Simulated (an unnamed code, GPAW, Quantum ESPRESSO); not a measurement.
# The valence band of W2C as photoemission sees it

Aim: the valence spectrum of W2C from He I to hard X-rays, and which orbitals make each feature.

Program: unnamed code, Quantum ESPRESSO 7.5 and GPAW 26.7.0. Level of theory: DFT, PBE, plane-wave PAW, default files, scalar-relativistic, in the first sound run; inputs show where later runs differ. Results are calculated unless marked as measured.

### Step 1. The structure

It takes space group P-3m1 (No. 164, trigonal). Conventional cell: a = 3.070 Å, b = 3.070 Å, c = 4.678 Å, α = 90.00°, β = 90.00°, γ = 120.00°. Nearest to W lie 3 C at 2.13 Å. Nearest to C lie 6 W at 2.13 Å. Farther neighbours are not listed.

### Step 2. Self-consistent run, DOS and bands

The base run gives the projected DOS, from which the spectra are built. The DOS is taken on a denser mesh than the density.

input.yaml reads:

```yaml
crystal:
  lattice:
    - [3.070045642, 0.0, 0.0]
    - [-1.535022821, 2.6587375167, 0.0]
    - [0.0, 0.0, 4.678428]
  atoms:
    - { symbol: W, position: [0.6666666667, 0.3333333333, 0.253669] }
    - { symbol: W, position: [0.3333333333, 0.6666666667, 0.746331] }
    - { symbol: C, position: [0.0, 0.0, 0.0] }
kpoints:
  mp_grid: { grid: [12, 12, 8] }
  band_path:
    path:
      - [[0.0, 0.0, 0.0], [0.5, 0.0, 0.0], [0.333333, 0.333333, 0.0], [0.0, 0.0, 0.0], [0.0, 0.0, 0.5], [0.5, 0.0, 0.5], [0.333333, 0.333333, 0.5], [0.0, 0.0, 0.5]]
      - [[0.5, 0.0, 0.5], [0.5, 0.0, 0.0]]
      - [[0.333333, 0.333333, 0.5], [0.333333, 0.333333, 0.0]]
    npoints: 10
scf:
  occupations: { method: fermi_dirac, width: 0.05 }
  n_extra_bands: 10
hamiltonian:
  xc: pbe
  pseudopotentials: { kind: paw }
output:
  forces: true
  stress: true
  dos:
    projected: true
    de: 0.05
    e_range: [-30, 12]
    nscf_kmesh: { grid: [24, 24, 14] }
  fatbands: true
  write_density: true
  write_potential: true
  elf: true
  volumetric_format: npy
```

Started as:

```console
dft run input.yaml --threads 2 --pin off --max-ram 6144MiB --backend cpu --events-out ev --progress --plain --runs-dir out
```

Numbers of over 12 decimals in the logs are rounded to 6 here.

Log:

```text
scf.n_extra_bands = 10 over 16 filled bands (N_el = 32.0): the run solves 26 bands
Engine: dft, aarch64-unknown-linux-gnu
Pseudopotentials: kind: paw
Pseudopotential: W, paw, valence charge 14, recommended cutoff 420 eV (normal), W.paw
Pseudopotential: C, paw, valence charge 4, recommended cutoff 420 eV (normal), C.paw
Functional definition: PBE
  parameter kappa = 0.804
  parameter beta = 0.066725
  exchange = pbe_x(kappa = kappa, mu = beta*pi^2/3)
  correlation = pbe_c(beta = beta)
Crystal: 3 atoms, lattice volume = 38.187 Å³
Basis set: ecut = 420 eV, 735 PW (Γ), exchange–correlation on 48×48×64 points (8 copies of the dense FFT grid, shifted against one another)
Bands: 26, of which v1, the nominal top of the filled ones, is band 16 counted from 1 (15 counted from 0)
Symmetry: 12 space group operations
Space group: P-3m1 (ITA 164), of the structure as read, at distance tolerance 3.4e-5 Å
k-points: 131 of 1152
Non-local potential: W, projectors of the file, l = 0: 3, l = 1: 2, l = 2: 2, l = 3: 1
Non-local potential: C, projectors of the file, l = 0: 2, l = 1: 2, l = 2: 1
PAW form: soft (Blöchl's): semilocal exchange-correlation on the pseudo side does not see the compensation charge
PAW one-centre angular grid: W, 590 points (default); XC on 64 Gauss nodes
PAW one-centre angular grid: C, 110 points (default); XC on 64 Gauss nodes
Initial density: superposition of atomic densities (neutral atoms: chi_scale 0, normalization atom), corrected by the library's trained network
Initial wavefunctions: pseudopotential atomic-orbital guess
Functional: x = pbe(κ = 0.804, μ = 0.219515), c = pbe(β = 0.066725)
SCF iter   1: F=—  HF=-21020.469942 eV  |F-HF|=—  |Δ(HF+E_count)|=         —  Δρ=5.34e-3  dr2=5.74e-3  ethr=1.77e-3  ⟨swp⟩=5.8  Hψ=16178  notcnv=0  defer=29
preconditioner: auto → none  [metal: Δε(μ)=0.006 eV  Ē_g=10.942 eV  σ=0.050 eV  W_gap=0.03  n_scr=8 (ndim 8)  ℏωp=24.0 eV  f_vac=0.000  D(μ)=1.57/eV (n_scr^D=22)  sad-step TF]
SCF iter   2: F=—  HF=-21020.470369 eV  |F-HF|=—  |Δ(HF+E_count)|=   4.27e-4  Δρ=3.13e-3  dr2=2.08e-3  ethr=1.79e-5  ⟨swp⟩=1.0  Hψ=4455  notcnv=0  defer=156
SCF iter   3: F=—  HF=-21020.470673 eV  |F-HF|=—  |Δ(HF+E_count)|=   3.04e-4  Δρ=3.41e-4  dr2=1.29e-4  ethr=6.50e-6  ⟨swp⟩=2.0  Hψ=4141  notcnv=0  defer=156
SCF iter   4: F=—  HF=-21020.470645 eV  |F-HF|=—  |Δ(HF+E_count)|=   2.80e-5  Δρ=1.44e-4  dr2=1.07e-5  ethr=4.04e-7  ⟨swp⟩=2.1  Hψ=4238  notcnv=0  defer=156
SCF iter   5: F=—  HF=-21020.470630 eV  |F-HF|=—  |Δ(HF+E_count)|=   1.57e-5  Δρ=3.63e-5  dr2=1.64e-7  ethr=3.35e-8  ⟨swp⟩=2.0  Hψ=4066  notcnv=0  defer=156
SCF iter   6: F=-21020.470630 eV  HF=-21020.470630 eV  |F-HF|=3.67e-9  |Δ(HF+E_count)|=   2.04e-7  Δρ=4.75e-6  dr2=2.40e-9  ethr=3.13e-10  ⟨swp⟩=12.5  Hψ=21026  notcnv=0
SCF 1 converged in 6 iterations: F = -21020.470630 eV  dr2 = 2.40e-9
  greatest PAW one-centre occupation: 1.000 electrons in one spin orbital (limit 2), on the W atom at site 1 (counted from 0), in its partial waves of l = 0
NSCF: frozen V_eff on 93 k-points
NSCF: frozen V_eff on 776 k-points
SCF converged after 6 iterations
Free energy (F): -21020.470630 eV
Harris-Foulkes:  -21020.470630 eV  (|F-HF|=3.67e-9)
Internal energy: -21020.457692 eV  (E = F + TS)
E sigma→0 (E₀):  -21020.464161 eV
Entropy (-TS):   -0.012938 eV (-4.313 meV/atom)
Fermi energy:    21.361063 eV
--- Per-component energies (eV) ---
  E_band       = -171.508505
  E_kinetic    = 990.982260
  E_local      = -1362.856567  (includes V_loc(G=0)·N_el)
  E_nonlocal   = 26.727427
  E_hartree    = 484.129437
  E_xc         = -582.730937
  E_vxc        = -538.225090  (∫ρ·V_xc dr)
  E_paw        = -17223.845384  (= ΣΔE_a)
  E_vpaw       = -256.395557  (= ΣTr[D̂ρ^β])
  E_aug_tail   = -0.000119  (compensation charges beyond the density's cutoff)
  E_ewald      = -3352.863807
  E_smearing   = -0.012938  (= −TS)
  E_closure    = -0.000000  (closes the sum)
  Σ components = -21020.470630   (vs F -21020.470630, Δ=0.00e0)
--- Forces (eV/Å), atoms counted from 1 ---
  atom   1  W      0.00000000     0.00000000    -0.07204569
  atom   2  W      0.00000000    -0.00000000     0.07204569
  atom   3  C     -0.00000000    -0.00000000     0.00000000
  max |Σ_I F_I| component: 1.39e-17 eV/Å
--- Stress (GPa, compression-positive) ---
       -1.990143       0.000000       0.000000
        0.000000      -1.990143      -0.000000
        0.000000      -0.000000      -1.727050
  P = ⅓ Tr σ = -1.9024 GPa (-19.024 kbar)
--- Band table (eV; the first three rows and the last of 131) ---
  k-point 0: bands = [... 12 lower, 17.3584, 19.8665, 19.9799, 19.9799, 20.2672, 20.2672, 21.8876, 21.8876, ... 6 higher]
  k-point 1: bands = [... 12 lower, 17.4036, 19.6809, 19.7998, 19.7998, 20.4504, 20.4504, 22.1706, 22.1706, ... 6 higher]
  k-point 2: bands = [... 12 lower, 17.5606, 19.2821, 19.4280, 19.4280, 21.0370, 21.0370, 22.6920, 22.6920, ... 6 higher]
  k-point 130: bands = [... 12 lower, 18.2723, 18.5851, 18.5851, 20.8958, 21.8473, 21.8473, 24.6958, 24.6958, ... 6 higher]
```

The job ended after 17 s (2 threads of Arm Neoverse V1, shared host; peak memory 0.6 GiB).

The column dr2 measures how far the density is from self-consistency, as an energy; F and HF (Harris–Foulkes) agree once it is small.

This step gave:

```
free energy                                    : -21020.4706 eV
energy at zero smearing                        : -21020.4642 eV
smearing term TS                               : 0.01294 eV
Fermi energy                                   : 21.36 eV
symmetry operations                            : 12
pressure                                       : -1.902 GPa
zero of energy                                 : Fermi level
share of occupied states in no projected shell : 0.0125 of the occupied states in the window
DOS at the Fermi level                         : 1.417 states/eV/cell
```

Electronic bands along the path, in eV, zero at the Fermi level; # counts the bands kept:

| point | #4 | #5 | #6 | #7 | #8 | #9 | #10 | #11 |
| --- | --- | --- | --- | --- | --- | --- | --- | --- |
| Γ | -3.99 | -1.48 | -1.36 | -1.36 | -1.08 | -1.08 | 0.54 | 0.54 |
| halfway | -4.12 | -3.37 | -2.32 | -1.05 | 0.18 | 0.20 | 2.27 | 2.29 |
| M | -5.43 | -3.43 | -1.77 | 1.37 | 2.23 | 2.56 | 3.01 | 3.18 |
| halfway | -4.86 | -3.63 | -2.57 | 1.01 | 1.50 | 2.31 | 2.71 | 2.90 |
| K | -4.28 | -3.54 | -3.54 | 0.92 | 0.92 | 2.23 | 2.26 | 2.26 |
| halfway | -4.00 | -3.95 | -2.52 | -0.70 | 0.10 | 1.12 | 2.00 | 3.41 |
| Γ | -3.99 | -1.48 | -1.36 | -1.36 | -1.08 | -1.08 | 0.54 | 0.54 |
| halfway | -3.78 | -2.06 | -1.92 | -1.92 | -0.31 | -0.31 | 1.35 | 1.35 |
| A | -3.25 | -2.81 | -2.31 | -2.31 | 1.02 | 1.02 | 1.62 | 1.62 |
| halfway | -4.00 | -3.57 | -2.72 | -1.12 | 0.73 | 0.80 | 1.10 | 1.60 |
| L | -4.10 | -2.65 | -2.47 | -0.49 | 0.26 | 2.00 | 2.56 | 2.82 |
| halfway | -3.38 | -2.89 | -2.10 | -1.57 | 1.16 | 1.75 | 2.10 | 3.38 |
| H | -3.07 | -2.76 | -2.76 | -0.45 | 0.50 | 0.50 | 3.35 | 3.35 |
| halfway | -3.56 | -3.27 | -3.03 | -1.29 | 0.27 | 0.60 | 2.01 | 2.22 |
| A | -3.25 | -2.81 | -2.31 | -2.31 | 1.02 | 1.02 | 1.62 | 1.62 |
| jump to L | -4.10 | -2.65 | -2.47 | -0.49 | 0.26 | 2.00 | 2.56 | 2.82 |
| halfway | -4.80 | -3.15 | -2.00 | 0.46 | 1.25 | 1.92 | 2.71 | 2.90 |
| M | -5.43 | -3.43 | -1.77 | 1.37 | 2.23 | 2.56 | 3.01 | 3.18 |
| jump to H | -3.07 | -2.76 | -2.76 | -0.45 | 0.50 | 0.50 | 3.35 | 3.35 |
| halfway | -3.74 | -3.17 | -3.17 | 0.77 | 0.87 | 0.87 | 2.51 | 2.51 |
| K | -4.28 | -3.54 | -3.54 | 0.92 | 0.92 | 2.23 | 2.26 | 2.26 |

Of the projections kept (W s, W d, C s, C p, not projected), the largest for each band there; the rest of the weight can lie on other orbitals:

| point | #4 | #5 | #6 | #7 | #8 | #9 | #10 | #11 |
| --- | --- | --- | --- | --- | --- | --- | --- | --- |
| Γ | C s 0.45 | W d 0.98 | W d 0.99 | W d 0.99 | W d 0.99 | W d 0.99 | W d 0.90 | W d 0.90 |
| M | W d 0.98 | W d 0.72 | W d 0.69 | W d 0.81 | W d 0.58 | W d 0.99 | W d 0.69 | W d 1.00 |
| K | W d 0.96 | W d 0.91 | W d 0.91 | W d 0.57 | W d 0.57 | W d 0.97 | W d 0.97 | W d 0.97 |
| Γ | C s 0.45 | W d 0.98 | W d 0.99 | W d 0.99 | W d 0.99 | W d 0.99 | W d 0.90 | W d 0.90 |
| A | W d 0.94 | W d 0.48 | W d 0.99 | W d 0.99 | W d 0.99 | W d 0.99 | W d 1.00 | W d 1.00 |
| L | W d 0.93 | W d 0.51 | W d 0.49 | W d 0.99 | W d 0.63 | W d 0.97 | W d 1.00 | W d 0.78 |

The DOS has structure finer than the step of the table below, so its rows give means over 1 eV, whole bins alone (the curve runs from -16.1 to 10.4 eV). Peaks (eV: height): total -12.8: 3.17, -5.8: 4.48, -3.7: 3.51, 1.5: 3.35; W 5d -3.7: 2.61, 0.9: 2.23, 1.5: 2.91, 2.5: 2.60; C 2p -7.8: 0.860, -5.8: 2.23, 4.4: 0.445; W 6s -3.7: 0.450, 6.8: 0.529, 8.4: 0.623, 10.3: 0.489; C 2s -12.8: 1.88.

* holds the states left over by the projection beside any projected weight of its own. DOS against E, zero at the Fermi level; means over each step; values in states/eV/cell:

```
E (eV)    total     W 5d     C 2p     W 6s     C 2s    W 6p*
   -15  0.00767   4.1e-5   1.8e-5  0.00402  0.00347   1.0e-4
   -14    0.456   0.0329  0.00600    0.176    0.227   0.0136
   -13     1.53    0.439   0.0136    0.154    0.879   0.0441
   -12  0.00319  0.00119   2.3e-6   1.1e-5  0.00188   9.7e-5
   -11        0        0        0        0        0        0
   -10        0        0        0        0        0        0
    -9   0.0859   0.0218   0.0318   0.0309   5.4e-4   8.9e-4
    -8     1.63    0.621    0.678    0.288   0.0142   0.0275
    -7     1.04    0.437    0.460    0.108   0.0117   0.0205
    -6     2.87     1.34     1.40   0.0664  0.00738   0.0561
    -5    0.794    0.568    0.206  0.00830  0.00172  0.00987
    -4     2.07     1.66   0.0872    0.213   0.0430   0.0686
    -3     2.31     1.83    0.176    0.187   0.0230   0.0995
    -2     1.53     1.22   0.0938    0.120   0.0429   0.0543
    -1     1.07    0.995   0.0514  0.00678  0.00306   0.0162
     0     1.54     1.36    0.126   0.0166  0.00549   0.0296
     1     2.29     1.96    0.219   0.0490   0.0151   0.0504
     2     2.95     2.55    0.259   0.0687   0.0182   0.0534
     3     1.94     1.55    0.228   0.0866   0.0205   0.0553
     4     1.64    0.982    0.342   0.0851    0.133    0.103
     5     1.20    0.631    0.320   0.0793   0.0926   0.0796
     6     1.33    0.599    0.264    0.194    0.159    0.113
     7     1.55    0.473    0.264    0.476    0.120    0.214
     8     1.32    0.215    0.158    0.479   0.0599    0.409
     9    0.897   0.0884   0.0711    0.260   0.0216    0.456
```

This run's widths, added to any smearing of the DOS itself: Gaussian 0.45 eV, Lorentzian 0.1 eV plus 0.03 an eV of depth. Table of intensity by binding energy, zero at the Fermi level; values in % of the maximum within 13 eV:

```
binding energy (eV)  21.2 eV  40.8 eV  60 eV  1486.7 eV  8047.8 eV
               -1.0     1.09     1.22   1.22       1.23       1.17
               -0.5     2.56     2.86   2.85       2.94       2.76
                0.0     23.8     26.6   26.4       28.0       25.9
                0.5     42.0     47.0   46.5       49.6       45.8
                1.0     40.5     45.4   44.9       48.0       44.4
                1.5     39.9     44.8   44.4       47.7       44.6
                2.0     49.2     55.2   55.4       58.1       57.0
                2.5     70.4     78.8   78.9       82.8       81.4
                3.0     75.1     83.4   83.0       87.2       85.6
                3.5     83.4     93.3   93.3       99.4       99.1
                4.0     65.1     73.0   73.0       78.1       77.6
                4.5     38.7     43.1   42.9       44.9       43.0
                5.0     31.9     34.0   33.8       30.3       28.4
                5.5     79.0     79.4   79.4       54.8       51.1
                6.0     90.9     90.8   90.9       60.8       57.8
                6.5     55.4     55.4   55.7       37.4       37.7
                7.0     33.6     33.8   34.1       23.5       24.7
                7.5     39.8     39.9   40.3       27.8       31.1
                8.0     42.1     42.2   42.6       29.8       34.6
                8.5     20.4     20.5   20.8       14.7       17.6
                9.0     5.72     5.93   6.08       4.33       5.31
                9.5     2.32     2.64   2.78       1.98       2.23
               10.0     1.38     1.81   1.98       1.40       1.49
               10.5    0.967     1.58   1.83       1.26       1.30
               11.0    0.730     1.70   2.08       1.40       1.38
               11.5        -     2.38   3.08       2.01       1.91
               12.0        -     5.21   6.98       4.47       4.04
               12.5        -     20.0   27.3       17.3       15.1
               13.0        -     31.7   43.8       27.5       25.2
               13.5        -     17.1   24.6       15.1       16.4
               14.0        -     8.28   12.4       7.50       9.80
               14.5        -     3.51   5.28       3.22       4.41
               15.0        -     1.53   2.19       1.37       1.69
               15.5        -    0.908   1.25      0.797      0.907
               16.0        -    0.636  0.850      0.553      0.607
```

Maxima picked by a test of local sharpness, so broad peaks and shoulders can be missing; peaks within 0.45 eV of a curve's cut are left out. Valence peaks, by row:

```csv
photon energy (eV),binding energy (eV),height (% of the maximum within 13 eV),main shell,its share (%)
21.2,7.8,45.24,W 5d,51.17
21.2,5.8,100,W 5d,53.17
21.2,3.55,83.72,W 5d,92.48
21.2,0.55,42.11,W 5d,94.67
40.8,12.9,33.01,C 2s,49.65
40.8,7.8,45.29,W 5d,58.09
40.8,5.8,100,W 5d,60.32
40.8,3.55,93.76,W 5d,93.65
40.8,0.55,47.14,W 5d,95.91
60,12.9,45.38,C 2s,63.64
60,7.8,45.76,W 5d,56.76
60,5.8,100,W 5d,59.54
60,3.55,93.76,W 5d,92.45
60,0.55,46.65,W 5d,95.67
1487,12.9,28.56,W 5d,61.9
1487,7.8,31.82,W 5d,90.6
1487,5.8,67.14,W 5d,98.44
1487,3.55,100,W 5d,96.21
1487,0.55,49.75,W 5d,99.57
8048,12.9,25.71,W 5d,63.01
8048,7.8,36.47,W 5d,72.43
8048,5.8,63.12,W 5d,95.95
8048,3.6,100,W 5d,88.01
8048,0.55,45.95,W 5d,98.79
```

Shapes are the site's partial DOS without matrix elements, which overweights lines from ligand s bands. Intensity against emission energy less the core level's binding energy, zero at the Fermi level; read off at these points; values in % of the unpolarised maximum:

```
emission energy less the core level's binding energy (eV)  W L-beta5    C K  C K, E along x  C K, E along y  C K, E along z
                                                    -16.0       9.64  0.154           0.164           0.164           0.132
                                                    -15.0       12.3  0.240           0.276           0.276           0.168
                                                    -14.0       15.5  0.715           0.957           0.957           0.231
                                                    -13.0       18.7   1.14            1.57            1.57           0.303
                                                    -12.0       21.3  0.571           0.642           0.642           0.429
                                                    -11.0       24.7  0.749           0.774           0.774           0.699
                                                    -10.0       30.5   1.54            1.53            1.53            1.55
                                                     -9.0       39.6   8.75            8.11            8.11            10.0
                                                     -8.0       51.7   46.0            52.3            52.3            33.4
                                                     -7.0       65.1   44.5            46.6            46.6            40.4
                                                     -6.0       78.2   97.4            83.2            83.2             126
                                                     -5.9       79.5   99.5            86.4            86.4             126
                                                     -5.8       80.7   99.0            87.8            87.8             121
                                                     -5.0       89.7   28.1            29.6            29.6            25.0
                                                     -4.0       98.0   9.71            9.81            9.81            9.53
                                                     -3.4      100.0   14.0            14.2            14.2            13.6
                                                     -3.0       99.5   14.9            14.7            14.7            15.1
                                                     -2.0       91.8   8.56            8.43            8.43            8.81
                                                     -1.0       77.5   4.83            5.70            5.70            3.08
                                                      0.0       60.2   3.26            3.87            3.87            1.69
                                                      1.0       43.7  0.330           0.341           0.341           0.296
```

Sums over each group's atoms; left-over states aren't shared out by site. Site centres, by row:

```csv
group,element,shell,occupied states,centre of occupied part (eV),centre up to the window's top (eV)
W1,W,6s,1.364,-7.29,1.381
W1,W,5d,9.701,-4.192,-0.5986
C3,C,2s,1.261,-12.05,-6.055
C3,C,2p,3.239,-6.059,-1.653
```

Valence density in the ac plane at fractional y = 0.000, with atoms of C within 0.2 Å of it. It is the smooth field of the valence electrons, not physical close to the nuclei.

Ten even steps from '0' (0.1 e/Å³) to '9' (1.8 e/Å³):
```
9986421111124689
9875321111123578
6653222222222356
3332222333222233
2211123444321112
1111123555321111
0000123454321000
0000112333211000
0000011222110000
0000001111100000
0000001111100000
0000000111000000
0000001111100000
0000001111100000
0000011222110000
0000112333211000
0000123454321000
1111123555321111
2211123444321112
3332222333222233
6653222222222356
9875321111123578
9986421111124689
9996421111124699
```
Columns run along a (3.1 Å), rows up along c (4.7 Å). Atoms in or near the plane, at fractional coordinates: C at (0.00, 0.00).

ELF in the ac plane at fractional y = 0.000, with atoms of C within 0.2 Å of it. It is the smooth field of the valence electrons, not physical close to the nuclei.

Ten even steps from '_' (0.01) to '@' (0.75):
```
..--##@@@@##++------++##@@@@##--
**##@@@@%%**--::::::--**%%@@@@##
@@@@@@@@**==::::::::::==**@@@@@@
@@@@@@##==::::::--::::::==##@@@@
%%%%**==--::::--==--::::--==**%%
**++==--::::--==++==--::::--==++
====--::::::--======--::::::--==
------::::::::------::::::::----
--------::::::------::::::------
--------------------------------
------======================----
----====++++++++++++++++++====--
------======================----
--------------------------------
--------::::::------::::::------
------::::::::------::::::::----
====--::::::--======--::::::--==
**++==--::::--==++==--::::--==++
%%%%**==--::::--==--::::--==**%%
@@@@@@##==::::::--::::::==##@@@@
@@@@@@@@**==::::::::::==**@@@@@@
**##@@@@%%**--::::::--**%%@@@@##
..--##@@@@##++------++##@@@@##--
__..**@@@@%%++======++%%@@@@**..
```
Columns run along a (3.1 Å), rows up along c (4.7 Å). Atoms in or near the plane, at fractional coordinates: C at (0.00, 0.00).

[end of part 1 of 8]

[Logs are printed without paths, hosts, clocks, repeated set-up lines and the standing remarks that a program may print on its own settings, such as how far it seeks lower states.]

[Hosts, paths, dates, database ids (printed as entryN), source tags and the programs' standing remarks are cut or masked in the printed files.]

[Maps of the electrostatic potential energy from the unnamed code leave out the sawtooth potential of an applied field or a dipole correction, so their vacuum need not be flat; work functions include it.]

[Peak lists hold at most the 14 tallest peaks of each spectrum; further lines can be left out.]
